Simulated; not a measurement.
## Charge state −1 of O_i (8-fold void) in SiO2 (P3_221)

One charge state (−1) of a self-interstitial in SiO2 (P3_221), run in a cell of 72 host atoms with 1 O put in.

Method: plane-wave PAW DFT, PBEsol; relaxation and single points of a defect supercell at fixed charge in a uniform background.

### Step 1. Set-up

The cell holds 73 atoms: 24 Si and 49 O. Its edges and angles: a = 9.896 Å, b = 9.896 Å, c = 10.882 Å, α = 90.0°, β = 90.0°, γ = 120.0°. It derives from SiO2 (space group P3_221). Nearest the centre at fractional (1.000, 0.174, 0.417): O73 at 0.00 Å, O53 at 2.28 Å, O4 at 2.28 Å, O59 at 2.28 Å, O7 at 2.28 Å, O15 at 2.39 Å, O45 at 2.39 Å, Si11 at 2.48 Å. The cell carries charge −1.

Coordinates:

```xyz
73
Lattice="9.8960 0.0000 0.0000 -4.9480 8.5702 0.0000 0.0000 0.0000 10.8825" Properties=species:S:1:pos:R:3 pbc="T T T"
Si   -1.1637    2.0156    1.8137
Si    1.3103    2.2695    0.0000
Si    2.3274    0.0000    3.6275
O    -1.0931    3.1412    2.9807
O     0.7930    3.6611    4.7945
O     0.3002    1.7678    1.1670
O     1.3809    1.1438    4.2742
O     2.7742    2.5173    0.6467
O     3.2670    0.6239    2.4605
Si   -1.1637    2.0156    7.2550
Si    1.3103    2.2695    5.4412
Si    2.3274    0.0000    9.0687
O    -1.0931    3.1412    8.4220
O     0.7930    3.6611   10.2357
O     0.3002    1.7678    6.6082
O     1.3809    1.1438    9.7155
O     2.7742    2.5173    6.0880
O     3.2670    0.6239    7.9017
Si   -3.6377    6.3007    1.8137
Si   -1.1637    6.5546    0.0000
Si   -0.1466    4.2851    3.6275
O    -3.5671    7.4263    2.9807
O    -1.6810    7.9462    4.7945
O    -2.1738    6.0529    1.1670
O    -1.0931    5.4289    4.2742
O     0.3002    6.8024    0.6467
O     0.7930    4.9090    2.4605
Si   -3.6377    6.3007    7.2550
Si   -1.1637    6.5546    5.4412
Si   -0.1466    4.2851    9.0687
O    -3.5671    7.4263    8.4220
O    -1.6810    7.9462   10.2357
O    -2.1738    6.0529    6.6082
O    -1.0931    5.4289    9.7155
O     0.3002    6.8024    6.0880
O     0.7930    4.9090    7.9017
Si    3.7843    2.0156    1.8137
Si    6.2583    2.2695    0.0000
Si    7.2754    0.0000    3.6275
O     3.8549    3.1412    2.9807
O     5.7410    3.6611    4.7945
O     5.2481    1.7678    1.1670
O     6.3288    1.1438    4.2742
O     7.7221    2.5173    0.6467
O     8.2149    0.6239    2.4605
Si    3.7843    2.0156    7.2550
Si    6.2583    2.2695    5.4412
Si    7.2754    0.0000    9.0687
O     3.8549    3.1412    8.4220
O     5.7410    3.6611   10.2357
O     5.2481    1.7678    6.6082
O     6.3288    1.1438    9.7155
O     7.7221    2.5173    6.0880
O     8.2149    0.6239    7.9017
Si    1.3103    6.3007    1.8137
Si    3.7843    6.5546    0.0000
Si    4.8014    4.2851    3.6275
O     1.3809    7.4263    2.9807
O     3.2670    7.9462    4.7945
O     2.7742    6.0529    1.1670
O     3.8549    5.4289    4.2742
O     5.2481    6.8024    0.6467
O     5.7410    4.9090    2.4605
Si    1.3103    6.3007    7.2550
Si    3.7843    6.5546    5.4412
Si    4.8014    4.2851    9.0687
O     1.3809    7.4263    8.4220
O     3.2670    7.9462   10.2357
O     2.7742    6.0529    6.6082
O     3.8549    5.4289    9.7155
O     5.2481    6.8024    6.0880
O     5.7410    4.9090    7.9017
O     9.0362    1.4891    4.5344
```

Screening for the image-charge correction: ε∞ = (2.49, 2.49, 2.52), ε0 = (4.62, 4.62, 4.85), from a response run on this crystal (DFPT, PBEsol) at that run's own cell.

The cell's shortest repeat is 9.9 Å.

The run is spin-polarised, with the moment locked to 1 μB.

### Step 2. Relaxation, PBEsol

Random displacements of about 0.05 Å break the site symmetry at the start, so that the relaxation can reach a distorted minimum if there is one. Forces are taken at one point at (¼, ¼, ¼). The cell holds 1 electron more than the neutral one, with a uniform background that keeps it neutral on the whole. The electron count is odd, so at least one spin is unpaired; this run locks the moment at 1 μB.

qm1_M1.relax/input.yaml

```yaml
crystal:
  lattice:
    - [4.94798667, 0.0, 0.0]
    - [-2.47399333, 4.28508215, 0.0]
    - [0.0, 0.0, 5.44123921]
  atoms:
    - { symbol: Si, position: [0.0, 0.47037431, 0.33333333] }
    - { symbol: Si, position: [0.52962569, 0.52962569, 0.0] }
    - { symbol: Si, position: [0.47037431, 0.0, 0.66666667] }
    - { symbol: O, position: [0.1456078, 0.73306497, 0.54780649] }
    - { symbol: O, position: [0.58745717, 0.8543922, 0.88113982] }
    - { symbol: O, position: [0.26693503, 0.41254283, 0.21447315] }
    - { symbol: O, position: [0.41254283, 0.26693503, 0.78552685] }
    - { symbol: O, position: [0.8543922, 0.58745717, 0.11886018] }
    - { symbol: O, position: [0.73306497, 0.1456078, 0.45219351] }
  supercell: [2, 2, 2]
  defects:
    - { interstitial: { symbol: O, position: [1.0, 0.173757, 0.416667] } }
total_charge: -1
basis:
  ecutwfc: 420
  xc_grid: 2
hamiltonian:
  xc: pbesol
kpoints:
  mp_grid: { grid: [1, 1, 1], shift: [0.25, 0.25, 0.25] }
magnetization:
  spin_polarized: true
  initial_magnetization: 1
  spin_locking: { lock_magnetization: hard }
scf:
  occupations: { method: fixed }
  max_iter: 80
output:
  forces: true
  charged_corrections: { epsilon: [2.49, 2.49, 2.52], static_epsilon: [4.62, 4.62, 4.85] }
relax:
  f_tol: 0.02
  max_steps: 80
  random_displacement: { amplitude: 0.05, seed: 794 }
checkpoint:
  write: "../qm1_M1.relax.run"
  compress: false
  write_wavefunctions: true
  write_every: 100000
```

On the command line:

```
$ dft run input.yaml --threads 8 --pin off --max-ram 22609MiB --backend cpu --events-out ev --progress --plain --runs-dir out
```

Numbers of over 12 decimals in the logs are rounded to 6 here.

What it wrote:

```text
[... repeated set-up lines and file paths are left out, and long positions are rounded to six places ...]
Engine: dft, aarch64-unknown-linux-gnu
Pseudopotentials: kind: paw
Pseudopotential: Si, paw, valence charge 4, recommended cutoff 420 eV (normal), Si.paw
Pseudopotential: O, paw, valence charge 6, recommended cutoff 420 eV (normal), O.paw
Functional definition: PBEsol
  exchange = pbesol_x
  correlation = pbesol_c
Crystal: 73 atoms, lattice volume = 922.944 Å³
Basis set: ecut = 420 eV, 18049 PW (Γ), exchange–correlation on 144×144×150 points (8 copies of the dense FFT grid, shifted against one another)
Bands: 269, of which v1, the nominal top of the filled ones, is band 196 counted from 1 (195 counted from 0)
Symmetry: 1 space group operations
k-points: 1
Non-local potential: Si, projectors of the file, l = 0: 2, l = 1: 2, l = 2: 2
Non-local potential: O, projectors of the file, l = 0: 2, l = 1: 2, l = 2: 1
PAW form: soft (Blöchl's): semilocal exchange-correlation on the pseudo side does not see the compensation charge
PAW frozen core: Si, regenerated for the run's functional, and the local potential with it (the file was generated under x = pbe(κ = 0.804, μ = 0.219515), c = pbe(β = 0.066725))
PAW frozen core: O, regenerated for the run's functional, and the local potential with it (the file was generated under x = pbe(κ = 0.804, μ = 0.219515), c = pbe(β = 0.066725))
PAW one-centre angular grid: Si, 110 points (default); XC on 64 Gauss nodes
PAW one-centre angular grid: O, 110 points (default); XC on 64 Gauss nodes
Initial density: superposition of atomic densities (chi_scale 0.1, normalization cell, long waves kept (reshape's long-wave potential 0.20 eV rms))
Starting moments: Σ|m| = 1 μB on 73 of 73 sites
Initial wavefunctions: pseudopotential atomic-orbital guess
Functional: x = pbesol(κ = 0.804, μ = 0.123457), c = pbesol(β = 0.046)
SCF iter   1: F=—  HF=-42497.443684 eV  |F-HF|=—  |Δ(HF+E_count)|=         —  Δρ=6.03e-2 (↑5.86e-2 ↓6.03e-2)  dr2=1.16e2  dr2_m=1.13e0  M=1.000 μB ∫|m|=1.049 μB  β_m=0.30  ethr=3.10e-3  ⟨swp⟩=4.0  Hψ=1908  notcnv=0  defer=138
preconditioner: auto → Resta (q_TF=auto, 2.364 Å⁻¹)  ε∞=2.9  [insulator: Δε(μ)=0.114 eV  Ē_g=17.651 eV  n_scr=212 (ndim 8)  ℏωp=24.2 eV  f_vac=0.006  ε∞_Penn≈2.9]
spin=Collinear: Resta preconditioning applied to the charge; magnetization (m = ρ↑ − ρ↓) channel mixes plain (no charge-response kernel on spin).
SCF iter   2: F=—  HF=-42470.134768 eV  |F-HF|=—  |Δ(HF+E_count)|=    2.73e1  Δρ=3.01e-2 (↑2.86e-2 ↓3.01e-2)  dr2=2.62e1  dr2_m=5.69e-1  M=1.000 μB ∫|m|=1.046 μB  β_m=0.42  ethr=3.10e-3  ⟨swp⟩=2.5  Hψ=953  notcnv=0  defer=143
SCF iter   3: F=—  HF=-42464.378944 eV  |F-HF|=—  |Δ(HF+E_count)|=    5.76e0  Δρ=1.33e-2 (↑1.26e-2 ↓1.33e-2)  dr2=2.68e0  dr2_m=1.20e-1  M=1.000 μB ∫|m|=1.065 μB  β_m=0.68  ethr=3.10e-3  ⟨swp⟩=2.5  Hψ=798  notcnv=0  defer=143
SCF iter   4: F=—  HF=-42464.373566 eV  |F-HF|=—  |Δ(HF+E_count)|=   5.38e-3  Δρ=2.14e-3 (↑2.14e-3 ↓1.58e-3)  dr2=1.21e-1  dr2_m=1.90e-3  M=1.000 μB ∫|m|=1.091 μB  β_m=0.63  ethr=6.84e-4  ⟨swp⟩=2.0  Hψ=853  notcnv=0  defer=143
SCF iter   5: F=—  HF=-42464.380954 eV  |F-HF|=—  |Δ(HF+E_count)|=   7.39e-3  Δρ=1.03e-3 (↑6.61e-4 ↓1.03e-3)  dr2=2.07e-2  dr2_m=1.05e-3  M=1.000 μB ∫|m|=1.106 μB  β_m=0.74  ethr=3.10e-5  ⟨swp⟩=3.5  Hψ=783  notcnv=0  defer=143
SCF iter   6: F=—  HF=-42464.399053 eV  |F-HF|=—  |Δ(HF+E_count)|=   1.81e-2  Δρ=4.80e-4 (↑3.17e-4 ↓4.80e-4)  dr2=3.26e-3  dr2_m=4.16e-4  M=1.000 μB ∫|m|=1.106 μB  β_m=0.87  ethr=5.30e-6  ⟨swp⟩=3.0  Hψ=781  notcnv=0  defer=143
SCF iter   7: F=—  HF=-42464.402842 eV  |F-HF|=—  |Δ(HF+E_count)|=   3.79e-3  Δρ=4.02e-4 (↑2.39e-4 ↓4.02e-4)  dr2=1.77e-3  dr2_m=2.70e-4  M=1.000 μB ∫|m|=1.108 μB  β_m=0.78  ethr=8.34e-7  ⟨swp⟩=3.0  Hψ=773  notcnv=0  defer=143
SCF iter   8: F=—  HF=-42464.402794 eV  |F-HF|=—  |Δ(HF+E_count)|=   4.79e-5  Δρ=2.75e-4 (↑5.59e-5 ↓2.75e-4)  dr2=2.40e-4  dr2_m=1.91e-4  M=1.000 μB ∫|m|=1.107 μB  β_m=0.89  ethr=4.52e-7  ⟨swp⟩=2.0  Hψ=735  notcnv=0  defer=143
SCF iter   9: F=—  HF=-42464.403079 eV  |F-HF|=—  |Δ(HF+E_count)|=   2.85e-4  Δρ=1.58e-4 (↑4.89e-5 ↓1.58e-4)  dr2=1.18e-4  dr2_m=6.02e-5  M=1.000 μB ∫|m|=1.107 μB  β_m=0.95  ethr=6.14e-8  ⟨swp⟩=3.0  Hψ=745  notcnv=0  defer=143
SCF iter  10: F=—  HF=-42464.403223 eV  |F-HF|=—  |Δ(HF+E_count)|=   1.45e-4  Δρ=9.03e-5 (↑7.11e-5 ↓9.03e-5)  dr2=1.38e-4  dr2_m=8.60e-6  M=1.000 μB ∫|m|=1.107 μB  β_m=0.82  ethr=3.03e-8  ⟨swp⟩=3.0  Hψ=1010  notcnv=0  defer=143
SCF iter  11: F=—  HF=-42464.403218 eV  |F-HF|=—  |Δ(HF+E_count)|=   5.48e-6  Δρ=2.86e-5 (↑1.44e-5 ↓2.86e-5)  dr2=7.69e-6  dr2_m=1.70e-6  M=1.000 μB ∫|m|=1.107 μB  β_m=0.91  ethr=2.56e-9  ⟨swp⟩=3.0  Hψ=1830  notcnv=0
SCF iter  12: F=-42464.403234 eV  HF=-42464.403235 eV  |F-HF|=6.44e-7  |Δ(HF+E_count)|=   1.70e-5  Δρ=7.95e-6 (↑6.94e-6 ↓7.95e-6)  dr2=1.31e-6  dr2_m=3.75e-8  M=1.000 μB ∫|m|=1.107 μB  ethr=1.97e-9  ⟨swp⟩=4.5  Hψ=1299  notcnv=0
SCF 1 converged in 12 iterations: F = -42464.403234 eV  dr2 = 1.31e-6
  greatest PAW one-centre occupation: 0.884 electrons in one spin orbital (limit 2), on the O atom at site 72 (counted from 0), in its partial waves of l = 0
relax step   1: F+E_penalty+E_count = -42464.40323428 eV  Δ(F+E_penalty+E_count) = +0.000e0 eV  max|allowed force component| = 4.724e0 eV/Å  Δτ_max = 0.0000 Å  (12 SCF iters, dr2 threshold 1.00e-5 eV, accepted)
[... the SCF cycles and remarks between the steps are left out from here to the last step ...]
relax step   2: F+E_penalty+E_count = -42466.67415990 eV  Δ(F+E_penalty+E_count) = -2.271e0 eV  max|allowed force component| = 3.830e0 eV/Å  Δτ_max = 0.1017 Å  (8 SCF iters, dr2 threshold 1.00e-4 eV, accepted)
relax step   3: F+E_penalty+E_count = -42468.77041646 eV  Δ(F+E_penalty+E_count) = -2.096e0 eV  max|allowed force component| = 8.784e-1 eV/Å  Δτ_max = 0.1935 Å  (8 SCF iters, dr2 threshold 1.00e-4 eV, accepted)
relax step   4: F+E_penalty+E_count = -42469.25460317 eV  Δ(F+E_penalty+E_count) = -4.842e-1 eV  max|allowed force component| = 5.144e-1 eV/Å  Δτ_max = 0.2000 Å  (9 SCF iters, dr2 threshold 4.82e-5 eV, accepted)
relax step   5: F+E_penalty+E_count = -42469.43485593 eV  Δ(F+E_penalty+E_count) = -1.803e-1 eV  max|allowed force component| = 7.950e-1 eV/Å  Δτ_max = 0.0997 Å  (9 SCF iters, dr2 threshold 1.65e-5 eV, accepted)
relax step   6: F+E_penalty+E_count = -42469.46989276 eV  Δ(F+E_penalty+E_count) = -3.504e-2 eV  max|allowed force component| = 1.212e0 eV/Å  Δτ_max = 0.1264 Å  (7 SCF iters, dr2 threshold 1.00e-4 eV, accepted)
[...]
relax step  17: F+E_penalty+E_count = -42470.14770638 eV  Δ(F+E_penalty+E_count) = -7.726e-2 eV  max|allowed force component| = 7.049e-1 eV/Å  Δτ_max = 0.1954 Å  (7 SCF iters, dr2 threshold 1.00e-4 eV, accepted)
relax step  18: F+E_penalty+E_count = -42470.24691264 eV  Δ(F+E_penalty+E_count) = -9.921e-2 eV  max|allowed force component| = 5.760e-1 eV/Å  Δτ_max = 0.2000 Å  (7 SCF iters, dr2 threshold 1.00e-4 eV, accepted)
relax step  19: F+E_penalty+E_count = -42470.29241039 eV  Δ(F+E_penalty+E_count) = -4.550e-2 eV  max|allowed force component| = 2.043e-1 eV/Å  Δτ_max = 0.1385 Å  (6 SCF iters, dr2 threshold 1.00e-4 eV, accepted)
relax step  20: F+E_penalty+E_count = -42470.29461540 eV  Δ(F+E_penalty+E_count) = -2.205e-3 eV  max|allowed force component| = 1.744e-1 eV/Å  Δτ_max = 0.1058 Å  (7 SCF iters, dr2 threshold 5.26e-6 eV, accepted)
relax step  21: F+E_penalty+E_count = -42470.29789061 eV  Δ(F+E_penalty+E_count) = -3.275e-3 eV  max|allowed force component| = 5.195e-2 eV/Å  Δτ_max = 0.0700 Å  (6 SCF iters, dr2 threshold 3.83e-6 eV, accepted)
SCF iter   1: F=—  HF=-42470.300178 eV  |F-HF|=—  |Δ(HF+E_count)|=         —  Δρ=5.88e-4 (↑4.19e-4 ↓5.88e-4)  dr2=3.00e-3  dr2_m=7.86e-4  M=1.000 μB ∫|m|=1.102 μB  β_m=0.30  ethr=7.45e-6  ⟨swp⟩=5.0  Hψ=1069  notcnv=0  defer=143
SCF iter   2: F=—  HF=-42470.300106 eV  |F-HF|=—  |Δ(HF+E_count)|=   7.15e-5  Δρ=4.22e-4 (↑3.08e-4 ↓4.22e-4)  dr2=1.61e-3  dr2_m=4.20e-4  M=1.000 μB ∫|m|=1.102 μB  β_m=0.65  ethr=7.66e-7  ⟨swp⟩=1.5  Hψ=555  notcnv=0  defer=143
SCF iter   3: F=—  HF=-42470.300043 eV  |F-HF|=—  |Δ(HF+E_count)|=   6.31e-5  Δρ=9.22e-5 (↑6.53e-5 ↓9.22e-5)  dr2=1.75e-4  dr2_m=4.59e-6  M=1.000 μB ∫|m|=1.102 μB  β_m=0.53  ethr=4.13e-7  ⟨swp⟩=2.0  Hψ=748  notcnv=0  defer=138
SCF iter   4: F=—  HF=-42470.300008 eV  |F-HF|=—  |Δ(HF+E_count)|=   3.49e-5  Δρ=2.89e-5 (↑2.67e-5 ↓2.89e-5)  dr2=1.68e-5  dr2_m=3.07e-7  M=1.000 μB ∫|m|=1.102 μB  β_m=0.75  ethr=4.47e-8  ⟨swp⟩=2.0  Hψ=705  notcnv=0  defer=138
SCF iter   5: F=—  HF=-42470.298840 eV  |F-HF|=—  |Δ(HF+E_count)|=   1.17e-3  Δρ=1.55e-5 (↑1.23e-5 ↓1.55e-5)  dr2=5.41e-6  dr2_m=1.41e-7  M=1.000 μB ∫|m|=1.102 μB  β_m=0.73  ethr=4.28e-9  ⟨swp⟩=2.0  Hψ=706  notcnv=0  defer=138
SCF iter   6: F=—  HF=-42470.298840 eV  |F-HF|=—  |Δ(HF+E_count)|=   1.67e-7  Δρ=4.97e-6 (↑4.59e-6 ↓4.97e-6)  dr2=6.05e-7  dr2_m=6.44e-9  M=1.000 μB ∫|m|=1.102 μB  β_m=0.69  ethr=1.38e-9  ⟨swp⟩=2.5  Hψ=744  notcnv=0  defer=138
SCF iter   7: F=-42470.298840 eV  HF=-42470.298840 eV  |F-HF|=3.78e-9  |Δ(HF+E_count)|=   7.33e-8  Δρ=1.88e-6 (↑1.80e-6 ↓1.88e-6)  dr2=9.44e-8  dr2_m=9.89e-10  M=1.000 μB ∫|m|=1.102 μB  ethr=2.56e-11  ⟨swp⟩=2.0  Hψ=1642  notcnv=0
SCF 22 converged in 7 iterations: F = -42470.298840 eV  dr2 = 9.44e-8
relax step  22: F+E_penalty+E_count = -42470.29884022 eV  Δ(F+E_penalty+E_count) = -9.496e-4 eV  max|allowed force component| = 1.807e-2 eV/Å  Δτ_max = 0.0126 Å  (7 SCF iters, accepted)
NSCF: frozen V_eff on 1 k-points
the band table was solved once a step of the walk had ended and its energy, with any forces and stress, was formed, with the checks that follow a solve (2901 applications of the Hamiltonian). They found nothing against the state; [...]
SCF converged after 7 iterations
Stability checked in part: among states of this total moment the steps that led to this state did not find it unstable. No probe was made; neither looks for a lower state of another moment (fixed_total_moment; see scf.lower_state_search)
Magnetization: 1.0000 μB (196.0000 up, 195.0000 down)
Absolute magnetization: 1.1035 μB (∫|ρ↑−ρ↓|, with the PAW one-centre terms)
Spin contamination: 0.0032 ħ² per cell (⟨S²⟩ above its minimum at these occupations)
Per-site moments (μB) at R_I (Å): [(-0.00212556, 0.683155), (-7.0409141932961e-5, 0.661861), (3.4385733571369987e-5, 0.665274), [... 70 left out ...]
Free energy (F): -42470.298840 eV
Harris-Foulkes:  -42470.298840 eV  (|F-HF|=3.78e-9)
Internal energy: -42470.298840 eV  (E = F + TS)
E sigma→0 (E₀):  -42470.298840 eV
Fermi energy:    3.354252 (↑ 3.354252, ↓ 3.076826) eV
--- Per-component energies (eV) ---
  E_band       = -1695.349717
  E_kinetic    = 9807.590880
  E_local      = -23995.522085  (includes V_loc(G=0)·N_el)
  E_nonlocal   = 2953.068028
  E_hartree    = 8581.487951
  E_xc         = -4917.982062
  E_vxc        = -5752.098848  (∫ρ·V_xc dr)
  E_paw        = -19493.159753  (= ΣΔE_a)
  E_vpaw       = -1871.488971  (= ΣTr[D̂ρ^β])
  E_aug_tail   = 0.126696  (compensation charges beyond the density's cutoff)
  E_ewald      = -15408.395058
  E_core_change = 2.486563  (= ΣΔE_core)
  E_smearing   = -0.000000  (= −TS)
  E_closure    = 0.000000  (closes the sum)
  E_deformation_potential = -11.802315  (in the stress; not in F)
  Σ components = -42470.298840   (vs F -42470.298840, Δ=0.00e0)
--- Forces (eV/Å), atoms counted from 1 ---
  atom   1  Si    -0.01807042    -0.00459662     0.01226963
  atom   2  Si     0.00034872     0.00180884     0.00495083
  [... 1 atom left out ...]
  atom   4  O      0.00066085    -0.00432743    -0.00181637
  atom   5  O      0.00507402    -0.00528308     0.00562389
  [... 1 atom left out ...]
  atom   7  O     -0.00142369     0.00266793     0.00252920
  [... 3 atoms left out ...]
  atom  11  Si    -0.00373730     0.00467885    -0.00624935
  [... 3 atoms left out ...]
  atom  15  O      0.00289632     0.00028967    -0.00034750
  [... 23 atoms left out ...]
  atom  39  Si     0.00623574     0.00794415    -0.00166020
  [... 5 atoms left out ...]
  atom  45  O      0.00132649    -0.00242007    -0.00170683
  [... 7 atoms left out ...]
  atom  53  O      0.00502570    -0.00054173     0.00338534
  [... 5 atoms left out ...]
  atom  59  O     -0.00045457    -0.00648870     0.00265929
  [... 13 atoms left out ...]
  atom  73  O     -0.00112151    -0.00205744    -0.00233111
  max |Σ_I F_I| component: 5.19e-5 eV/Å
--- Charged-cell corrections in eV (Makov–Payne, q = -1.000 e, ε = [4.620, 4.620, 4.850]) ---
  F (periodic)     = -42470.298840  (uncorrected; the corrections below are reported, never added to it)
  E_corr1          = +0.447357  (monopole, q²α_M/2ε̄L, of the cell on which ε is isotropic)
  F Makov-Payne    = -42469.851484  (F + E_corr1; no measured alignment; for a localised charge, not one spread in a band: unchecked)
  no potential alignment in this run, which stands beside a crystal: run the host's input off dft write-host-input, and read the two finished runs by dft place-levels (neither reads a slab, a wire or a sheet, whose cell leaves a vacuum)
--- Band table (eV) ---
  k-point 0 ↑: bands = ["-16.7852", "-16.6565", "-16.6158", "-16.5582", [... 261 left out ...] "14.1718", "14.2254", "14.2594", "14.2917"]
  k-point 0 ↓: bands = ["-16.7765", "-16.6553", "-16.5870", "-16.5562", [... 261 left out ...] "14.1788", "14.2312", "14.2689", "14.3011"]
--- Relaxed structure (22 steps of the walk, 21 accepted, 0 SCFs on fresh bases) ---
  F+E_penalty+E_count = -42470.29884022 eV   max|allowed force component| = 1.807e-2 eV/Å
  atoms:
    - { symbol: Si, position: [-0.021469, 0.218578, 0.173152] }
    - { symbol: Si, position: [0.251517, 0.258798, 0.006695] }
    [... 1 atom left out ...]
    - { symbol: O, position: [0.063692, 0.366983, 0.271177] }
    - { symbol: O, position: [0.289321, 0.422028, 0.435839] }
    [... 1 atom left out ...]
    - { symbol: O, position: [0.217953, 0.130720, 0.399537] }
    [... 3 atoms left out ...]
    - { symbol: Si, position: [0.266259, 0.265749, 0.501576] }
    [... 3 atoms left out ...]
    - { symbol: O, position: [0.133141, 0.208286, 0.607474] }
    [... 23 atoms left out ...]
    - { symbol: Si, position: [0.747876, 0.004615, 0.331549] }
    [... 5 atoms left out ...]
    - { symbol: O, position: [0.783798, 0.084965, 0.177763] }
    [... 7 atoms left out ...]
    - { symbol: O, position: [0.926186, 0.296755, 0.562701] }
    [... 5 atoms left out ...]
    - { symbol: O, position: [0.770234, 0.925376, 0.462076] }
    [... 13 atoms left out ...]
    - { symbol: O, position: [-0.063016, 0.069973, 0.289583] }
```

It took 7.4 min on 8 threads of Arm Neoverse V2, shared host; peak memory 2.8 GiB.

Step by step:

| step | energy less that of the first step (eV) | largest force component (eV/Å) |
| --- | --- | --- |
| 1 | 0.0000 | 4.7244 |
| 2 | -2.2709 | 3.8305 |
| 3 | -4.3672 | 0.8784 |
| 4 | -4.8514 | 0.5144 |
| 5 | -5.0316 | 0.7950 |
| 6 | -5.0667 | 1.2117 |
| 7 | -5.2656 | 0.3133 |
| 8 | -5.2631 | 0.7423 |
| 9 | -5.3120 | 0.2528 |
| 10 | -5.3435 | 0.2635 |
| 11 | -5.3963 | 0.1798 |
| 12 | -5.4217 | 0.4696 |
| 13 | -5.4875 | 0.5055 |
| 14 | -5.5641 | 0.2214 |
| 15 | -5.6163 | 0.2673 |
| 16 | -5.6672 | 0.4099 |
| 17 | -5.7445 | 0.7049 |
| 18 | -5.8437 | 0.5760 |
| 19 | -5.8892 | 0.2043 |
| 20 | -5.8914 | 0.1744 |
| 21 | -5.8947 | 0.0519 |
| 22 | -5.8956 | 0.0181 |

Relaxation step 8 was tried and not accepted.

The atoms that moved most (Å, from the sites as typed, ahead of the random displacement, the mean shift of all atoms taken out):

| atom | dx | dy | dz | length |
| --- | --- | --- | --- | --- |
| O73 | -0.107 | -0.890 | -1.386 | 1.651 |
| O45 | -0.876 | 0.103 | -0.529 | 1.028 |
| O59 | -0.220 | -0.016 | 0.231 | 0.320 |
| O58 | 0.155 | -0.142 | 0.145 | 0.256 |
| O42 | -0.046 | 0.221 | -0.070 | 0.237 |
| Si1 | -0.127 | -0.143 | 0.068 | 0.203 |
| O44 | 0.084 | 0.170 | -0.034 | 0.193 |
| O6 | -0.122 | -0.128 | -0.014 | 0.177 |

The largest force component ends at 0.0181 eV/Å, within the tolerance of 0.02 eV/Å. The energy fell by 5.90 eV, counted from the randomly displaced start.

Neighbours of O73 at the end:

| atom | distance (Å) |
| --- | --- |
| Si39 | 1.708 |
| Si1 | 1.826 |
| O45 | 2.006 |
| O59 | 2.436 |
| O6 | 2.525 |
| O4 | 2.562 |
| O7 | 2.802 |
| O43 | 2.864 |

Among the atoms that came to bonding distance: Si1–O73 1.83 Å (from 2.79); Si39–O73 1.71 Å (from 2.48).

[end of part 1 of 2]

[Logs are printed without paths, hosts, clocks, repeated set-up lines and the standing remarks that a program may print on its own settings, such as how far it seeks lower states.]

[Hosts, paths, dates, database ids (printed as entryN), source tags and the programs' standing remarks are cut or masked in the printed files.]

[A defect's name tells the site on which it was built; relaxed atoms can leave that site.]

[For some hosts the program warned that the k-mesh of the response run may be too coarse for force constants and the static dielectric constant; such warnings are not shown here.]
